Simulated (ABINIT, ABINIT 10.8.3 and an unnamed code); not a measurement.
## Excitons of SrTiO3 (Tausonite) on ever denser meshes

How far does the k mesh set the exciton binding of SrTiO3 (Tausonite)?

Calculated with ABINIT 10.8.3 and the unnamed code; PBE and many-body steps on it, plane waves.

Most raw output is cut from this account.

**1. The starting structure**

Symmetry: Pm-3m, No. 221, cubic system. Conventional cell: a = 3.905 Å, b = 3.905 Å, c = 3.905 Å, α = 90.00°, β = 90.00°, γ = 90.00°. Nearest to Sr lie 12 O at 2.76 Å. Nearest to Ti lie 6 O at 1.95 Å. Nearest to O lie 2 Ti at 1.95 Å and 4 Sr at 2.76 Å. Farther neighbours and most contacts between anions are not listed.

The cell and positions come from the Crystallography Open Database and are kept as given unless a step says otherwise.

**2. Empty states on the mesh, 4×4×4 mesh, 143 bands**

This step: ABINIT 10.8.3; DFT, PBE, plane waves, norm-conserving pseudopotentials.

The sums over transitions need many empty states on a uniform mesh; this step solves for them.

The input, run.abi:

```
acell 3*1.0 Angstrom
rprim 
  3.905280000000 0.000000000000 0.000000000000
  0.000000000000 3.905280000000 0.000000000000
  0.000000000000 0.000000000000 3.905280000000
ntypat 3
znucl 38 22 8
natom 5
typat 1 2 3 3 3
xred 
  0.500000000000 0.500000000000 0.500000000000
  0.000000000000 0.000000000000 0.000000000000
  0.500000000000 0.000000000000 0.000000000000
  0.000000000000 0.500000000000 0.000000000000
  0.000000000000 0.000000000000 0.500000000000
pp_dirpath "pseudos"
pseudos "Sr.upf, Ti.upf, O.upf"
ecut 38
ngkpt 4 4 4
nshiftk 1
shiftk 0 0 0
kptopt 1
chksymbreak 0
irdden 1
istwfk *1
nband 143
prtvol 0
optdriver 6
gwr_task "HDIAGO"
paral_kgb 0
occopt 1
indata_prefix "in"
outdata_prefix "out"
tmpdata_prefix "tmp"
```

Started as:

```bash
OMP_NUM_THREADS=1 mpirun -n 4 abinit run.abi > log
```

Hardware: 4 MPI ranks of Arm Neoverse V2, shared host.

This step gave:

```yaml
gap: 1.908 eV
k_of_the_valence_top: 0.5, 0.5, 0.5
k_of_the_conduction_bottom: 0, 0, 0
least_direct_gap: 2.263 eV
k_points_computed: 10
lowest_point_of_the_top_converged_band_above_the_valence_top: 77.5025 eV
```

On this mesh the gap is 1.908 eV.

The density comes from a self-consistent run that is not shown.

**3. Screening, 4×4×4 mesh, 135 bands, screening to 149.7 eV**

The RPA dielectric matrix is built and inverted for each q.

This step: RPA screening on PBE, plane waves, norm-conserving pseudopotentials.

run.abi, as its differences from that of step 2:

```diff
@@ -23,10 +23,11 @@
 chksymbreak 0
-irdden 1
 istwfk *1
-nband 143
-prtvol 0
-optdriver 6
-gwr_task "HDIAGO"
-paral_kgb 0
 occopt 1
+irdwfk 1
+optdriver 3
+nband 135
+ecuteps 5.5
+inclvkb 2
+awtr 1
+symchi 1
 indata_prefix "in"
```

Numbers from this step:

* ε∞ with local fields, on this mesh, along the program's q direction: 6.402
* the same without local fields: 6.771
* plasma frequency: 30.43 eV
* plane waves in the screening matrix: 251

Local fields lower ε∞ by 5 %. On a Γ-centred mesh this coarse the value itself is usually too large, while a short band sum pulls it down.

**4. Self-energy, 4×4×4 mesh, 135 bands, screening to 149.7 eV**

The self-energy is evaluated for the states that the input lists, and the levels follow from it, in one-shot runs by the linearised quasiparticle equation.

This step: G0W0 on PBE, plane waves, norm-conserving pseudopotentials.

run.abi, as its differences from that of step 3:

```diff
@@ -26,8 +26,17 @@
 irdwfk 1
-optdriver 3
+optdriver 4
 nband 135
+gwcalctyp 0
+ecutsigx 38
+symsigma 1
+nkptgw 2
+kptgw 
+  0.5000000000 0.5000000000 0.5000000000
+  0.0000000000 0.0000000000 0.0000000000
+bdgw 
+  18 23
+  18 23
 ecuteps 5.5
-inclvkb 2
-awtr 1
-symchi 1
+irdscr 1
+ppmodel 1
 indata_prefix "in"
```

This step gave:

| Property | Result |
| --- | --- |
| G0W0 gap on the points computed | 3.481 eV |
| starting gap on the mesh | 1.908 eV |
| k of the valence top | 0.5, 0.5, 0.5 |
| k of the conduction bottom | 0, 0, 0 |
| least direct G0W0 gap on the computed points | 3.848 eV |

The gap on the mesh goes from 1.91 eV to 3.48 eV, a correction of +1.57 eV.

The gap opens by 1.573 eV; the next steps shift the empty bands rigidly by 1.573 eV.

**5. Excitons**

Light makes an electron and a hole together. The Bethe-Salpeter equation adds their screened attraction and their exchange, in a window of bands around the gap.

This step: Bethe-Salpeter equation on PBE with a scissors shift, plane waves, norm-conserving pseudopotentials.

run.abi, as its differences from that of step 4:

```diff
@@ -26,17 +26,17 @@
 irdwfk 1
-optdriver 4
-nband 135
-gwcalctyp 0
-ecutsigx 38
-symsigma 1
-nkptgw 2
-kptgw 
-  0.5000000000 0.5000000000 0.5000000000
-  0.0000000000 0.0000000000 0.0000000000
-bdgw 
-  18 23
-  18 23
-ecuteps 5.5
+optdriver 99
+bs_calctype 1
+mbpt_sciss 1.573 eV
+bs_loband 15
+nband 26
+bs_exchange_term 1
+bs_coulomb_term 11
+bs_coupling 0
+bs_algorithm 1
+bs_freq_mesh 0 10 0.1 eV
+zcut 0.15 eV
+ecuteps 4
+ecutwfn 19
+inclvkb 2
 irdscr 1
-ppmodel 1
 indata_prefix "in"
```

Numbers from this step:

| Item | Value |
| --- | --- |
| direct gap of the transition levels | 3.836 eV |
| transitions in the window | 2304 |
| first strong exciton (over a fiftieth of the strongest listed) | 3.388 eV |
| lowest state | 3.380 eV |
| binding of the lowest state below the direct gap | 0.4563 eV |
| Coulomb term of one mesh cell | 0.4089 eV |

The binding is 1.1 times the screened Coulomb term of one mesh cell (0.41 eV), so it is not shown settled.

The lowest state lies at 3.380 eV, 0.456 eV under the direct gap.

Lines within 3 meV are set at the lowest of them, and the highest group, which the list may cut short, is left out. Exciton lines, with heights relative to the strongest:

```
position (eV)  lines merged  oscillator strength, relative
        3.380             3                            0.0
        3.388             3                             80
        3.412             3                            0.0
        3.696             3                            0.0
        3.703             3                            100
```

Mean over the three Cartesian directions of q; broadening 0.15 eV; transition window only. Limits: finite bands, cutoff and mesh; no spin-orbit coupling; coarse k mesh; exciton not shown settled in the k mesh. ε₂ against photon energy; read off at these points:

```
photon energy (eV)     BSE  no electron-hole interaction  Kohn-Sham, no shift
              0.00       0                             0                    0
              0.30  0.0138                       0.00807               0.0254
              0.70  0.0338                        0.0194               0.0648
              1.00  0.0514                        0.0289                0.105
              1.40  0.0815                        0.0439                0.194
              1.70   0.113                        0.0581                0.340
              2.10   0.180                        0.0836                 1.23
              2.40   0.271                         0.111                 2.95
              2.80   0.574                         0.173                 4.45
              3.10    1.51                         0.264                 3.34
              3.40    5.96                         0.480                 1.48
              3.70    7.20                          1.41                 2.78
              3.80    5.52                          2.22                 3.78
              4.10    3.79                          4.92                 7.81
              4.50    2.37                          3.50                 11.2
              4.80    5.37                          2.10                 7.49
              5.10    12.3                          1.64                 6.00
              5.20    9.71                          2.13                 4.41
              5.50    6.52                          4.96                 2.14
              5.80    9.57                          7.27                 2.99
              5.90    7.64                          8.90                 3.64
              6.20    3.56                          9.99                 5.33
              6.60    1.66                          6.82                 3.66
              6.90    3.30                          2.89                 2.17
              7.10    7.21                          2.12                 2.72
              7.20    5.41                          2.29                 2.20
              7.60    2.89                          5.57                 1.68
              7.90    1.52                          5.32                 2.92
              8.30    1.88                          2.31                 3.24
              8.60    1.53                          2.77                 1.73
              9.00    2.30                          1.88                0.723
              9.30    2.94                          2.01                 1.00
              9.70    1.63                          3.19                 1.07
             10.00   0.724                          2.81                0.771
```

**6. Triplet (no exchange term)**

run.abi, as its differences from that of step 5:

```diff
@@ -29,5 +29,5 @@
 mbpt_sciss 1.573 eV
-bs_loband 15
-nband 26
-bs_exchange_term 1
+bs_loband 14
+nband 25
+bs_exchange_term 0
 bs_coulomb_term 11
@@ -35,3 +35,3 @@
 bs_algorithm 1
-bs_freq_mesh 0 10 0.1 eV
+bs_freq_mesh 0 8 0.05 eV
 zcut 0.15 eV
```

The lowest triplet lies at 3.374 eV; without spin-orbit coupling triplets are dark, so no spectrum is read.

**7. Beyond Tamm-Dancoff**

run.abi, as its differences from that of step 6:

```diff
@@ -29,7 +29,7 @@
 mbpt_sciss 1.573 eV
-bs_loband 14
-nband 25
-bs_exchange_term 0
+bs_loband 17
+nband 24
+bs_exchange_term 1
 bs_coulomb_term 11
-bs_coupling 0
+bs_coupling 1
 bs_algorithm 1
```

Numbers from this step:

* direct gap of the transition levels: 3.836 eV
* transitions in the window: 1024
* lowest state: 3.38 eV
* binding of the lowest state below the direct gap: 0.4561 eV
* Coulomb term of one mesh cell: 0.4089 eV

The binding is 1.1 times the screened Coulomb term of one mesh cell (0.41 eV), so it is not shown settled.

The lowest state lies at 3.380 eV, 0.456 eV under the direct gap.

**8. Dielectric constant by perturbation theory**

This step: unnamed code; DFT, PBE, linear response to an electric field, plane waves, PAW.

ε∞ sets how strongly the crystal screens. Perturbation theory gives it with local fields and without a sum over empty bands.

The input, input.yaml:

```yaml
crystal:
  lattice:
    - [3.90528, 0.0, 0.0]
    - [0.0, 3.90528, 0.0]
    - [0.0, 0.0, 3.90528]
  atoms:
    - { symbol: Sr, position: [0.5, 0.5, 0.5] }
    - { symbol: Ti, position: [0.0, 0.0, 0.0] }
    - { symbol: O, position: [0.5, 0.0, 0.0] }
    - { symbol: O, position: [0.0, 0.5, 0.0] }
    - { symbol: O, position: [0.0, 0.0, 0.5] }
kpoints:
  mp_grid: { grid: [6, 6, 6] }
hamiltonian:
  xc: pbe
scf:
  occupations: { method: fixed }
dielectric: {}
```

Started as:

```bash
dft run input.yaml --threads 4 --pin off --max-ram 14745MiB --backend cpu --events-out ev --progress --plain --runs-dir out
```

Elapsed: 11 s, on 4 threads; peak memory 0.53 GiB.

The field response gives a mean ε∞ of 6.24, which the model screening below takes as its input.

**9. Model screening**

This step: ABINIT 10.8.3; Bethe-Salpeter equation on PBE with a scissors shift, plane waves, norm-conserving pseudopotentials.

run.abi, as its differences from that of step 7:

```diff
@@ -29,9 +29,9 @@
 mbpt_sciss 1.573 eV
-bs_loband 17
-nband 24
+bs_loband 15
+nband 26
 bs_exchange_term 1
-bs_coulomb_term 11
-bs_coupling 1
-bs_algorithm 1
-bs_freq_mesh 0 8 0.05 eV
+bs_coulomb_term 21
+bs_coupling 0
+bs_algorithm 2
+bs_freq_mesh 0 10 0.1 eV
 zcut 0.15 eV
@@ -40,3 +40,6 @@
 inclvkb 2
-irdscr 1
+mdf_epsinf 6.24
+irdden 1
+bs_haydock_niter 300
+bs_haydock_tol -0.02 0
 indata_prefix "in"
```

Started as:

```bash
OMP_NUM_THREADS=1 mpirun -n 4 abinit run.abi > log
```

Numbers from this step:

```yaml
direct_gap_of_the_transition_levels: 3.836 eV
transitions_in_the_window: 2304
coulomb_term_of_one_mesh_cell: 0.4197 eV
```

**10. Empty states on the mesh, 6×6×6 mesh, 37 bands**

This step: DFT, PBE, plane waves, norm-conserving pseudopotentials.

run.abi, as its differences from that of step 9:

```diff
@@ -18,28 +18,15 @@
 ecut 38
-ngkpt 4 4 4
+ngkpt 6 6 6
 nshiftk 1
-shiftk 0 0 0
-kptopt 1
+shiftk 0.11 0.21 0.31
+kptopt 3
 chksymbreak 0
+iscf -2
+irdden 1
 istwfk *1
-occopt 1
-irdwfk 1
-optdriver 99
-bs_calctype 1
-mbpt_sciss 1.573 eV
-bs_loband 15
-nband 26
-bs_exchange_term 1
-bs_coulomb_term 21
-bs_coupling 0
-bs_algorithm 2
-bs_freq_mesh 0 10 0.1 eV
-zcut 0.15 eV
-ecuteps 4
-ecutwfn 19
-inclvkb 2
-mdf_epsinf 6.24
-irdden 1
-bs_haydock_niter 300
-bs_haydock_tol -0.02 0
+nband 37
+nbdbuf 4
+tolwfr 1e-09
+nstep 60
+prtvol 0
 indata_prefix "in"
```

This step gave:

* gap: 1.963 eV
* k of the valence top: -0.4817, -0.465, -0.4483
* k of the conduction bottom: 0.0183, 0.035, 0.0517
* least direct gap: 2.343 eV
* k points computed: 216
* lowest point of the top converged band, above the valence top: 12.44 eV

On this mesh the gap is 1.963 eV.

**11. Denser, shifted k mesh (6×6×6)**

This step: Bethe-Salpeter equation on PBE with a scissors shift, plane waves, norm-conserving pseudopotentials.

run.abi, as its differences from that of step 10:

```diff
@@ -23,10 +23,23 @@
 chksymbreak 0
-iscf -2
+istwfk *1
+occopt 1
+irdwfk 1
+optdriver 99
+bs_calctype 1
+mbpt_sciss 1.573 eV
+bs_loband 16
+nband 26
+bs_exchange_term 1
+bs_coulomb_term 21
+bs_coupling 0
+bs_algorithm 2
+bs_freq_mesh 0 10 0.1 eV
+zcut 0.15 eV
+ecuteps 3
+ecutwfn 19
+inclvkb 2
+mdf_epsinf 6.24
 irdden 1
-istwfk *1
-nband 37
-nbdbuf 4
-tolwfr 1e-09
-nstep 60
-prtvol 0
+bs_haydock_niter 300
+bs_haydock_tol -0.02 0
 indata_prefix "in"
```

This step gave:

```yaml
direct_gap_of_the_transition_levels: 3.916 eV
transitions_in_the_window: 6480
coulomb_term_of_one_mesh_cell: 0.2798 eV
```

**12. Empty states on the mesh, 8×8×8 mesh, 37 bands**

This step: DFT, PBE, plane waves, norm-conserving pseudopotentials.

run.abi, as its differences from that of step 11:

```diff
@@ -18,3 +18,3 @@
 ecut 38
-ngkpt 6 6 6
+ngkpt 8 8 8
 nshiftk 1
@@ -23,23 +23,10 @@
 chksymbreak 0
+iscf -2
+irdden 1
 istwfk *1
-occopt 1
-irdwfk 1
-optdriver 99
-bs_calctype 1
-mbpt_sciss 1.573 eV
-bs_loband 16
-nband 26
-bs_exchange_term 1
-bs_coulomb_term 21
-bs_coupling 0
-bs_algorithm 2
-bs_freq_mesh 0 10 0.1 eV
-zcut 0.15 eV
-ecuteps 3
-ecutwfn 19
-inclvkb 2
-mdf_epsinf 6.24
-irdden 1
-bs_haydock_niter 300
-bs_haydock_tol -0.02 0
+nband 37
+nbdbuf 4
+tolwfr 1e-09
+nstep 60
+prtvol 0
 indata_prefix "in"
```

Numbers from this step:

```
gap                                                           : 1.939 eV
k of the valence top                                          : -0.4862, -0.4737, -0.4612
k of the conduction bottom                                    : 0.0138, 0.0263, 0.0388
least direct gap                                              : 2.309 eV
k points computed                                             : 512
lowest point of the top converged band, above the valence top : 12.33 eV
```

On this mesh the gap is 1.939 eV.

**13. Denser, shifted k mesh (8×8×8)**

This step: Bethe-Salpeter equation on PBE with a scissors shift, plane waves, norm-conserving pseudopotentials.

run.abi, as its differences from that of step 12:

```diff
@@ -23,10 +23,23 @@
 chksymbreak 0
-iscf -2
+istwfk *1
+occopt 1
+irdwfk 1
+optdriver 99
+bs_calctype 1
+mbpt_sciss 1.573 eV
+bs_loband 18
+nband 24
+bs_exchange_term 1
+bs_coulomb_term 21
+bs_coupling 0
+bs_algorithm 2
+bs_freq_mesh 0 10 0.1 eV
+zcut 0.15 eV
+ecuteps 3
+ecutwfn 19
+inclvkb 2
+mdf_epsinf 6.24
 irdden 1
-istwfk *1
-nband 37
-nbdbuf 4
-tolwfr 1e-09
-nstep 60
-prtvol 0
+bs_haydock_niter 300
+bs_haydock_tol -0.02 0
 indata_prefix "in"
```

This step gave:

```
direct gap of the transition levels : 3.882 eV
transitions in the window           : 6144
Coulomb term of one mesh cell       : 0.2098 eV
```

(Part 1 of 2 ends here.)

[Paths, hosts, dates, memory and timing lines, banners, echoed tables and standing remarks are left out of the program output.]

[Logs are printed without paths, hosts, clocks, repeated set-up lines and the standing remarks that a program may print on its own settings, such as how far it seeks lower states.]

[Runs of the session that timed out or met a known fault of the program may be left out.]

[Hosts, paths, dates, database ids (printed as entryN), source tags and the programs' standing remarks are cut or masked in the printed files.]

[G0W0 gaps are taken among the corrected bands and points alone; a level outside them can change the order at an edge.]

[Where the unnamed code stands beside ABINIT at settings called matched, ABINIT's density can come from a denser mesh and the files from another edition; pairs whose starting gaps differed by over 0.03 eV were left out, so agreement reads better than it is.]
